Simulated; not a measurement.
## Which way do the moments of CrTe2 point?

Aim: the direction that the moments of CrTe2 prefer, and how far the answer is converged.

Program: an electronic-structure code. Level of theory: PBEsol; plane-wave spin-polarised DFT, collinear, default PAW files, self-consistent single point. Results are calculated unless marked as measured.

## (1) The starting structure

It takes space group P-3m1 (No. 164, trigonal). Conventional cell: a = 3.863 Å, b = 3.863 Å, c = 6.200 Å, α = 90.00°, β = 90.00°, γ = 120.00°. Nearest to Cr lie 6 Te at 2.71 Å. Te has 3 Cr at 2.71 Å nearest. Farther neighbours and most contacts between anions are not listed.

Coordinates:

```cif
data_structure
_symmetry_space_group_name_H-M 'P-3m1'
_symmetry_Int_Tables_number 164
_cell_length_a 3.8633
_cell_length_b 3.8633
_cell_length_c 6.1996
_cell_angle_alpha 90.000
_cell_angle_beta 90.000
_cell_angle_gamma 120.000
_cell_volume 80.13
loop_
_atom_site_label
_atom_site_type_symbol
_atom_site_symmetry_multiplicity
_atom_site_Wyckoff_symbol
_atom_site_fract_x
_atom_site_fract_y
_atom_site_fract_z
_atom_site_occupancy
Cr1 Cr 1 b 0.00000 0.00000 0.50000 1
Te1 Te 2 d 0.33333 0.66667 0.25212 1
```

## (2) The magnetic state

The anisotropy is taken about the ferromagnetic state from the start «ferro +», the lowest with moments of 4 typed orders that finished; other orders were not tried. Wavevectors q are in fractions of the reciprocal vectors of the smallest cell of the crystal, not of the conventional one.

File input.yaml:

```yaml
crystal:
  lattice:
    - [3.8632595901, 0.0, 0.0]
    - [-1.9316297951, 3.3456809465, 0.0]
    - [0.0, 0.0, 6.1995532122]
  atoms:
    - { symbol: Cr, position: [0.0, 0.0, 0.5], spin: 3.0 }
    - { symbol: Te, position: [0.33333333, 0.66666667, 0.25212453] }
    - { symbol: Te, position: [0.66666667, 0.33333333, 0.74787547] }
magnetization:
  spin_polarized: true
kpoints:
  mp_grid: { grid: [10, 10, 6] }
hamiltonian:
  xc: pbesol
scf:
  occupations: { method: fermi_dirac, width: 0.1 }
  lower_state_search: "off"
checkpoint:
  write: ground.run
  compress: false
  write_wavefunctions: false
  write_every: 100000
output:
  write_density: true
  write_potential: true
  elf: true
  volumetric_format: npy
```

Started as:

```sh
> dft run input.yaml --threads 4 --pin off --max-ram 8192MiB --backend cpu --events-out ev --progress --plain --runs-dir out
```

Numbers of over 12 decimals in the logs are rounded to 6 here.

The program printed:

```text
Engine: dft, x86_64-unknown-linux-gnu
Pseudopotentials: kind: paw
Pseudopotential: Cr, paw, valence charge 14, recommended cutoff 420 eV (normal), Cr.paw
Pseudopotential: Te, paw, valence charge 16, recommended cutoff 420 eV (normal), Te.paw
Functional definition: PBEsol
  exchange = pbesol_x
  correlation = pbesol_c
Crystal: 3 atoms, lattice volume = 80.131 Å³
Basis set: ecut = 420 eV, 1557 PW (Γ)
Bands: 30, of which v1, the nominal top of the filled ones, is band 23 counted from 1 (22 counted from 0)
Symmetry: 12 space group operations
Space group: P-3m1 (ITA 164), of the structure as read, at distance tolerance 4.3e-5 Å
Magnetic group: BNS 164.85 (UNI 1315), of the structure as read, at distance tolerance 4.3e-5 Å
k-points: 72 of 600
Non-local potential: Cr, projectors of the file, l = 0: 3, l = 1: 2, l = 2: 3, l = 3: 1
Non-local potential: Te, projectors of the file, l = 0: 2, l = 1: 2, l = 2: 2, l = 3: 2
PAW form: soft (Blöchl's): semilocal exchange-correlation on the pseudo side does not see the compensation charge
PAW frozen core: Cr, regenerated for the run's functional, and the local potential with it (the file was generated under x = pbe(κ = 0.804, μ = 0.219515), c = pbe(β = 0.066725))
PAW frozen core: Te, regenerated for the run's functional, and the local potential with it (the file was generated under x = pbe(κ = 0.804, μ = 0.219515), c = pbe(β = 0.066725))
PAW one-centre angular grid: Cr, 590 points (default); XC on 64 Gauss nodes
PAW one-centre angular grid: Te, 590 points (default); XC on 64 Gauss nodes
Initial density: superposition of atomic densities (chi_scale 0.1, normalization cell)
Starting moments: Σ|m| = 3 μB on 1 of 3 sites
Initial wavefunctions: pseudopotential atomic-orbital guess
Functional: x = pbesol(κ = 0.804, μ = 0.123457), c = pbesol(β = 0.046)
SCF iter   1: F=—  HF=-17154.286653 eV  |F-HF|=—  |Δ(HF+E_count)|=         —  Δρ=8.75e-2 (↑8.75e-2 ↓4.31e-2)  dr2=1.72e1  dr2_m=4.63e-1  M=2.011 μB ∫|m|=2.487 μB  β_m=0.30  ethr=3.10e-3  ⟨swp⟩=6.3  Hψ=18199  notcnv=0
preconditioner: auto → Kerker (q_TF=auto, 2.487 Å⁻¹)  [metal: Δε(μ)=0.005 eV  Ē_g=8.256 eV  σ=0.100 eV  W_gap=0.01  n_scr=22 (ndim 8)  ℏωp=17.6 eV  f_vac=0.011  D(μ)=3.59/eV (n_scr^D=34)]
spin=Collinear: Kerker preconditioning applied to the charge; magnetization (m = ρ↑ − ρ↓) channel mixes plain (no charge-response kernel on spin).
SCF iter   2: F=—  HF=-17152.803931 eV  |F-HF|=—  |Δ(HF+E_count)|=    1.48e0  Δρ=3.66e-2 (↑3.66e-2 ↓1.47e-2)  dr2=2.51e0  dr2_m=1.82e-1  M=2.619 μB ∫|m|=3.324 μB  β_m=0.30  ethr=3.10e-3  ⟨swp⟩=3.1  Hψ=10563  notcnv=0  defer=60
Mixer restart at iter 2: flushing history
spin-set hold released at iteration 2 (the charge has settled, or the pull on large starting moments outlasts its swing): the magnetisation degrees of freedom join the quasi-Newton model from the next iteration; the mixer history was flushed
SCF iter   3: F=—  HF=-17152.650199 eV  |F-HF|=—  |Δ(HF+E_count)|=   1.54e-1  Δρ=1.40e-2 (↑1.40e-2 ↓1.37e-2)  dr2=5.88e-1  dr2_m=2.93e-2  M=2.398 μB ∫|m|=3.214 μB  β_m=0.28  ethr=3.10e-3  ⟨swp⟩=2.6  Hψ=7642  notcnv=0  defer=60
SCF iter   4: F=—  HF=-17152.616852 eV  |F-HF|=—  |Δ(HF+E_count)|=   3.33e-2  Δρ=1.00e-2 (↑1.00e-2 ↓8.61e-3)  dr2=2.50e-1  dr2_m=3.58e-2  M=2.481 μB ∫|m|=3.312 μB  β_m=0.53  ethr=1.28e-3  ⟨swp⟩=2.0  Hψ=5544  notcnv=0  defer=58
SCF iter   5: F=—  HF=-17152.623160 eV  |F-HF|=—  |Δ(HF+E_count)|=   6.31e-3  Δρ=7.91e-3 (↑7.91e-3 ↓3.19e-3)  dr2=1.60e-1  dr2_m=8.70e-3  M=2.495 μB ∫|m|=3.417 μB  β_m=0.53  ethr=5.44e-4  ⟨swp⟩=2.1  Hψ=6103  notcnv=0  defer=55
SCF iter   6: F=—  HF=-17152.609598 eV  |F-HF|=—  |Δ(HF+E_count)|=   1.36e-2  Δρ=1.12e-3 (↑1.12e-3 ↓9.42e-4)  dr2=1.35e-2  dr2_m=3.45e-5  M=2.461 μB ∫|m|=3.431 μB  β_m=0.77  ethr=3.48e-4  ⟨swp⟩=2.0  Hψ=5273  notcnv=0  defer=52
SCF iter   7: F=—  HF=-17152.608280 eV  |F-HF|=—  |Δ(HF+E_count)|=   1.32e-3  Δρ=2.45e-4 (↑2.45e-4 ↓2.30e-4)  dr2=2.77e-4  dr2_m=1.93e-6  M=2.449 μB ∫|m|=3.429 μB  β_m=0.80  ethr=2.94e-5  ⟨swp⟩=2.0  Hψ=5142  notcnv=0  defer=50
SCF iter   8: F=—  HF=-17152.608321 eV  |F-HF|=—  |Δ(HF+E_count)|=   4.12e-5  Δρ=1.90e-4 (↑1.90e-4 ↓9.17e-5)  dr2=8.15e-5  dr2_m=5.76e-6  M=2.451 μB ∫|m|=3.430 μB  β_m=0.90  ethr=6.02e-7  ⟨swp⟩=2.0  Hψ=5334  notcnv=0  defer=49
SCF iter   9: F=—  HF=-17152.608342 eV  |F-HF|=—  |Δ(HF+E_count)|=   2.06e-5  Δρ=7.20e-5 (↑7.20e-5 ↓3.11e-5)  dr2=1.17e-5  dr2_m=6.50e-7  M=2.451 μB ∫|m|=3.429 μB  β_m=0.93  ethr=1.77e-7  ⟨swp⟩=2.0  Hψ=4729  notcnv=0  defer=50
SCF iter  10: F=—  HF=-17152.608344 eV  |F-HF|=—  |Δ(HF+E_count)|=   2.37e-6  Δρ=3.09e-5 (↑3.09e-5 ↓1.69e-5)  dr2=2.44e-6  dr2_m=5.81e-8  M=2.450 μB ∫|m|=3.429 μB  β_m=0.97  ethr=2.54e-8  ⟨swp⟩=2.5  Hψ=6352  notcnv=0  defer=50
SCF iter  11: F=—  HF=-17152.608345 eV  |F-HF|=—  |Δ(HF+E_count)|=   4.54e-7  Δρ=2.40e-5 (↑2.40e-5 ↓1.08e-5)  dr2=1.36e-6  dr2_m=3.81e-8  M=2.450 μB ∫|m|=3.429 μB  β_m=0.91  ethr=5.30e-9  ⟨swp⟩=1.9  Hψ=4769  notcnv=0  defer=50
SCF iter  12: F=-17152.608345 eV  HF=-17152.608345 eV  |F-HF|=5.08e-9  |Δ(HF+E_count)|=   3.83e-8  Δρ=3.02e-6 (↑3.02e-6 ↓1.70e-6)  dr2=2.23e-8  dr2_m=6.48e-10  M=2.450 μB ∫|m|=3.429 μB  ethr=2.17e-10  ⟨swp⟩=4.3  Hψ=11685  notcnv=0
SCF 1 converged in 12 iterations: F = -17152.608345 eV  dr2 = 2.23e-8
[...]
SCF converged after 12 iterations
Magnetization: 2.4505 μB (24.2252 up, 21.7748 down)
Absolute magnetization: 3.4327 μB (∫|ρ↑−ρ↓|, with the PAW one-centre terms)
Spin contamination: 0.2691 ħ² per cell (⟨S²⟩ above its minimum at these occupations)
Per-site moments (μB) at R_I (Å): [(2.701337, 1.117291), (-0.149152, 1.117291), (-0.149152, 1.117291)]
Free energy (F): -17152.608345 eV
Harris-Foulkes:  -17152.608345 eV  (|F-HF|=5.08e-9)
Internal energy: -17152.554888 eV  (E = F + TS)
E sigma→0 (E₀):  -17152.581616 eV
Entropy (-TS):   -0.053456 eV (-17.819 meV/atom)
Fermi energy:    9.586263 eV
--- Per-component energies (eV) ---
  E_band       = -754.443431
  E_kinetic    = 702.585376
  E_local      = -4512.403365  (includes V_loc(G=0)·N_el)
  E_nonlocal   = -531.419355
  E_hartree    = 2487.212391
  E_xc         = -383.571172
  E_vxc        = -383.546746  (∫ρ·V_xc dr)
  E_paw        = -10339.957246  (= ΣΔE_a)
  E_vpaw       = -1004.079423  (= ΣTr[D̂ρ^β])
  E_aug_tail   = -0.000051  (compensation charges beyond the density's cutoff)
  E_ewald      = -4575.911095
  E_core_change = 0.909630  (= ΣΔE_core)
  E_smearing   = -0.053456  (= −TS)
  E_closure    = 0.000000  (closes the sum)
  Σ components = -17152.608345   (vs F -17152.608345, Δ=0.00e0)
--- Band table (eV; the first three rows and the last of 144) ---
  k-point 0 ↑: bands = [... 19 lower, 8.4528, 8.4528, 8.7175, 10.6183, 10.6183, 10.9556, 12.0506, 12.0506, ... 3 higher]
  k-point 1 ↑: bands = [... 19 lower, 8.4508, 8.4508, 8.6558, 10.4365, 10.5412, 10.5412, 12.1528, 12.1528, ... 3 higher]
  k-point 2 ↑: bands = [... 19 lower, 8.3079, 8.4470, 8.4470, 9.6145, 10.4066, 10.4066, 12.3421, 12.3421, ... 3 higher]
  k-point 71 ↓: bands = [... 19 lower, 6.8168, 8.5225, 8.5432, 11.2414, 11.4849, 11.5813, 12.5579, 12.9187, ... 3 higher]
```

Elapsed: 5.8 s, on 4 threads of AMD EPYC 7R13 (Zen 3), shared host; peak memory 0.58 GiB; 21 s of CPU time.

Site moment by atom:

| atom | site moment (μB) |
| --- | --- |
| Cr1 | 2.70 |
| Te2 | -0.15 |
| Te3 | -0.15 |

## (3) Anisotropy on a 10×10×6 mesh

Without spin–orbit coupling the computed energy does not depend on the moments' direction. This run adds it in second variation and turns the moments along several directions.

input.yaml, the sections that differ from step 2:

```yaml
crystal:
  lattice:
    - [3.8632595901, 0.0, 0.0]
    - [-1.9316297951, 3.3456809465, 0.0]
    - [0.0, 0.0, 6.1995532122]
  atoms:
    - { symbol: Cr, position: [0.0, 0.0, 0.5], spin: 2.7 }
    - { symbol: Te, position: [0.33333333, 0.66666667, 0.25212453] }
    - { symbol: Te, position: [0.66666667, 0.33333333, 0.74787547] }
output:
  eigenstates:
    nscf_kmesh: { grid: [10, 10, 6] }
    top_band: c46
    magnetocrystalline_anisotropy: {}
checkpoint:
  read: ground.run
# magnetization, kpoints, hamiltonian, scf: as in step 2
```

The program printed:

```text
Warning: checkpoint.read: spin seed differs: saved …, current …; the loaded state replaces the seed-built initial guess (but the starting_ns of a DFT+U solve that opens without the state's occupation matrices), so the run may converge into the producing seed's basin, or, where the symmetry group that follows from this deck's starting moments and starting_ns does not hold the saved magnetisation, lose that magnetisation at its first build. Where atoms have moved since the state was saved, this difference can also decide whether moments are moved with them. A self-consistent run of this deck without the state starts from its starting moments and, under a DFT+U term, its starting_ns
[...]
Crystal: 3 atoms, lattice volume = 80.131 Å³
Basis set: ecut = 420 eV, 1557 PW (Γ)
Bands: 30, of which v1, the nominal top of the filled ones, is band 23 counted from 1 (22 counted from 0)
[... 1 set-up line left out ...]
[...]
k-points: 72 of 600
[...]
Stability of the state it starts from, as read at its close in the collinear treatment: not read negative (Ritz values of 1 − χ₀K, real part plus size of imaginary part, from 0.83 to 0.94, by its mixing steps under the symmetry group of the SCF that read it); its run was given moments
Starting moments: Σ|m| = 2.7 μB on 1 of 3 sites; this step starts from the density that it was given
[...]
iter 1 solved again at ethr=2.49e-7 eV; its pass at ethr=3.10e-3 eV (dr2=1.15e-4 eV) is discarded
SCF iter   1: F=—  HF=-17152.608344 eV  |F-HF|=—  |Δ(HF+E_count)|=         —  Δρ=3.70e-6 (↑3.70e-6 ↓1.75e-6)  dr2=2.52e-8  dr2_m=1.21e-9  M=2.450 μB ∫|m|=3.429 μB  β_m=0.30  ethr=2.49e-7  ⟨swp⟩=3.7  Hψ=28951  notcnv=0
eigensolver tolerance schedule: the retry pair's looser diagonalisation over-reported the residual by 4555.24 of it (diagonalisation noise at 0.58 of the residual, at the tolerance the schedule requests for it); recorded, not acted on — ethr = c·dr2/N_el stays at c = 1.0e-1
[...]
SCF iter   2: F=—  HF=-17152.608345 eV  |F-HF|=—  |Δ(HF+E_count)|=   7.33e-7  Δρ=1.65e-6 (↑1.65e-6 ↓1.31e-6)  dr2=9.97e-9  dr2_m=1.14e-10  M=2.450 μB ∫|m|=3.429 μB  β_m=0.30  ethr=5.47e-11  ⟨swp⟩=7.1  Hψ=14478  notcnv=0
SCF iter   3: F=-17152.608345 eV  HF=-17152.608345 eV  |F-HF|=2.16e-9  |Δ(HF+E_count)|=  7.13e-10  Δρ=1.25e-6 (↑1.25e-6 ↓1.08e-6)  dr2=6.88e-9  dr2_m=4.79e-11  M=2.450 μB ∫|m|=3.429 μB  ethr=2.17e-11  ⟨swp⟩=1.0  Hψ=9297  notcnv=0
SCF 1 converged in 3 iterations: F = -17152.608345 eV  dr2 = 6.88e-9
[...]
NSCF: frozen V_eff on 72 k-points
Magnetocrystalline anisotropy: 0 of 72 k-points coupled
Magnetocrystalline anisotropy: 64 of 72 k-points coupled
Magnetocrystalline anisotropy: 72 of 72 k-points coupled
SCF converged after 3 iterations
Magnetization: 2.4505 μB (24.2252 up, 21.7748 down)
Absolute magnetization: 3.4327 μB (∫|ρ↑−ρ↓|, with the PAW one-centre terms)
[...]
Per-site moments (μB) at R_I (Å): [(2.701330, 1.117291), (-0.149153, 1.117291), (-0.149153, 1.117291)]
Free energy (F): -17152.608345 eV
[...]
Internal energy: -17152.554888 eV  (E = F + TS)
E sigma→0 (E₀):  -17152.581616 eV
Entropy (-TS):   -0.053457 eV (-17.819 meV/atom)
Fermi energy:    9.586277 eV
[...]
--- Band table (eV; the first three rows and the last of 144) ---
  k-point 0 ↑: bands = [... 19 lower, 8.4528, 8.4528, 8.7175, 10.6183, 10.6183, 10.9556, 12.0506, 12.0506, ... 3 higher]
  k-point 1 ↑: bands = [... 19 lower, 8.4509, 8.4509, 8.6558, 10.4365, 10.5412, 10.5412, 12.1528, 12.1528, ... 3 higher]
  k-point 2 ↑: bands = [... 19 lower, 8.3079, 8.4470, 8.4470, 9.6145, 10.4066, 10.4066, 12.3421, 12.3421, ... 3 higher]
  k-point 71 ↓: bands = [... 19 lower, 6.8168, 8.5225, 8.5433, 11.2414, 11.4849, 11.5814, 12.5579, 12.9187, ... 3 higher]
```

Elapsed: 35 s, on 4 threads; peak memory 0.69 GiB.

This step gave:

- free energy: -17152.6083 eV
- magnetization: 2.450 μB
- symmetry operations: 12
- final state: ferromagnetic
- kernel scale: 1.040
- Goldstone residual: 0.01369
- uniaxial constants K1, K2: -0.5628, -0.04124 meV
- K1, K2 by tetrahedra: -0.5543, -0.2332 meV

Force theorem, second variation; meV a cell from the first direction. Anisotropy, by row:

```csv
x,y,z,energy (meV),energy tetrahedra (meV),beyond first order (meV),spread (meV),spread tetrahedra (meV),on atom Cr1 (meV),on atom Te2 (meV),on atom Te3 (meV)
0,0,1,0,0,0.006481,0,0,0,0,0
1,0,0,-0.6043,-0.7826,0.002139,2.621,4.97,0.08134,-0.471,-0.471
0.866,0.5,0,-0.6038,-0.7923,0.00214,2.581,4.964,0.08133,-0.4707,-0.4707
0.7071,0,0.7071,-0.2917,-0.3348,0.003788,1.402,2.931,0.04108,-0.222,-0.222
0.6124,0.3535,0.7071,-0.2931,-0.3144,0.003808,1.518,3.272,0.04027,-0.2241,-0.2241
```

Energies count from the first direction. The columns «spread» are the scatter between sub-meshes. A cell here is the cell of the run, with 3 atoms. «Beyond first order» is the run's estimate of what its approximation leaves out. The last columns give the parts found on single atoms, which need not add up to the whole.

The directions spread over 0.604 meV a cell, the easiest of those tried, (1.00, 0.00, 0.00), lying 90° from the conventional c axis. The largest of the run's measures of uncertainty (scatter between sub-meshes where computed, gap between the sums, terms beyond first order) is 4.97 meV.

## (4) Anisotropy on a 14×14×8 mesh

Differences of this size are sensitive to the sampling, so the pass is repeated on another mesh.

input.yaml, as its differences from that of step 3:

```diff
@@ -20,3 +20,3 @@
   eigenstates:
-    nscf_kmesh: { grid: [10, 10, 6] }
+    nscf_kmesh: { grid: [14, 14, 8] }
     top_band: c46
```

The program printed:

```text
[...]
Crystal: 3 atoms, lattice volume = 80.131 Å³
Basis set: ecut = 420 eV, 1557 PW (Γ)
Bands: 30, of which v1, the nominal top of the filled ones, is band 23 counted from 1 (22 counted from 0)
[... 1 set-up line left out ...]
[...]
k-points: 72 of 600
[...]
SCF iter   3: F=-17152.608345 eV  HF=-17152.608345 eV  |F-HF|=2.16e-9  |Δ(HF+E_count)|=  7.13e-10  Δρ=1.25e-6 (↑1.25e-6 ↓1.08e-6)  dr2=6.88e-9  dr2_m=4.79e-11  M=2.450 μB ∫|m|=3.429 μB  ethr=2.17e-11  ⟨swp⟩=1.0  Hψ=9297  notcnv=0
SCF 1 converged in 3 iterations: F = -17152.608345 eV  dr2 = 6.88e-9
[...]
Magnetocrystalline anisotropy: 0 of 168 k-points coupled
Magnetocrystalline anisotropy: 64 of 168 k-points coupled
Magnetocrystalline anisotropy: 128 of 168 k-points coupled
Magnetocrystalline anisotropy: 168 of 168 k-points coupled
SCF converged after 3 iterations
Magnetization: 2.4505 μB (24.2252 up, 21.7748 down)
Absolute magnetization: 3.4327 μB (∫|ρ↑−ρ↓|, with the PAW one-centre terms)
[...]
Per-site moments (μB) at R_I (Å): [(2.701330, 1.117291), (-0.149153, 1.117291), (-0.149153, 1.117291)]
Free energy (F): -17152.608345 eV
[...]
Internal energy: -17152.554888 eV  (E = F + TS)
E sigma→0 (E₀):  -17152.581616 eV
Entropy (-TS):   -0.053457 eV (-17.819 meV/atom)
Fermi energy:    9.586277 eV
[...]
--- Band table (eV; the first three rows and the last of 144) ---
  k-point 0 ↑: bands = [... 19 lower, 8.4528, 8.4528, 8.7175, 10.6183, 10.6183, 10.9556, 12.0506, 12.0506, ... 3 higher]
  k-point 1 ↑: bands = [... 19 lower, 8.4509, 8.4509, 8.6558, 10.4365, 10.5412, 10.5412, 12.1528, 12.1528, ... 3 higher]
  k-point 2 ↑: bands = [... 19 lower, 8.3079, 8.4470, 8.4470, 9.6145, 10.4066, 10.4066, 12.3421, 12.3421, ... 3 higher]
  k-point 71 ↓: bands = [... 19 lower, 6.8168, 8.5225, 8.5433, 11.2414, 11.4849, 11.5814, 12.5579, 12.9187, ... 3 higher]
```

The job ended after 50 s (4 threads; peak memory 1.1 GiB).

Read from the output:

* free energy: -17152.6083 eV
* magnetization: 2.450 μB
* symmetry operations: 12
* final state: ferromagnetic
* kernel scale: 1.038
* Goldstone residual: 0.01380
* uniaxial constants K1, K2: -1.024, 0.01598 meV
* K1, K2 by tetrahedra: -1.305, 0.05268 meV

Force theorem, second variation; meV a cell from the first direction. Anisotropy, by row:

```csv
x,y,z,energy (meV),energy tetrahedra (meV),beyond first order (meV),spread (meV),spread tetrahedra (meV),on atom Cr1 (meV),on atom Te2 (meV),on atom Te3 (meV)
0,0,1,0,0,0.003549,0,0,0,0,0
1,0,0,-1.008,-1.253,0.00248,0.9273,2.59,0.07363,-0.2941,-0.2941
0.866,0.5,0,-1.008,-1.252,0.002478,0.9339,2.611,0.07358,-0.2941,-0.2941
0.7071,0,0.7071,-0.508,-0.6396,0.00258,0.5323,1.692,0.03682,-0.1524,-0.1524
0.6124,0.3535,0.7071,-0.5091,-0.6337,0.002565,0.5299,1.714,0.03686,-0.1553,-0.1553
```

The directions spread over 1.01 meV a cell, the easiest of those tried, (1.00, 0.00, 0.00), lying 90° from the conventional c axis. The largest of the run's measures of uncertainty (scatter between sub-meshes where computed, gap between the sums, terms beyond first order) is 2.61 meV.

## (5) Convergence

```
   mesh  range of energies (meV a cell)  easiest, from c (°)  time
10×10×6                           0.604                   90  35 s
14×14×8                            1.01                   90  50 s
```

## (6) Summary of results

```yaml
easiest_direction_tried: (1.00, 0.00, 0.00) or (0.87, 0.50, 0.00)
angle_of_the_lowest_from_c: 90°
spread_of_the_directions_energies: 1.01 meV a cell
```

**Reading.** On the finest mesh the easiest of the directions tried lies 90° from the c axis, and turning to the hardest one tried costs 1.01 meV a cell of 3 atoms; the run's largest measure of uncertainty is 2.61 meV. Between the last two meshes the direction of the smeared sum stays and the size goes from 0.604 to 1.01 meV, so the size is not converged. Both sums on all meshes give this direction, though the scatter between sub-meshes is large.

Caveats: The anisotropy comes from the force theorem. The anisotropy from dipole–dipole forces, which matters for large moments, is not included. The cell is a computed entry of a database, at its computed volume; whether it is the phase that this substance takes at low temperature was not checked, so the results belong to this structure alone. The program's own search for lower states was off in the run that this rests on. This state has no gap, for one spin at least. Whether the real crystal is a metal was not checked: correlation or a distortion that this level or cell lacks can open a gap in such compounds.

[Logs and program files are shortened in this print: banners, set-up blocks, solver, clock and traceback lines can be left out without a mark of their own.]

[Logs are printed without paths, hosts, clocks, repeated set-up lines and the standing remarks that a program may print on its own settings, such as how far it seeks lower states.]

[Hosts, paths, dates, database ids (printed as entryN), source tags and the programs' standing remarks are cut or masked in the printed files.]

[Where a cell is said to come from a database of computed structures, the database is the Materials Project.]
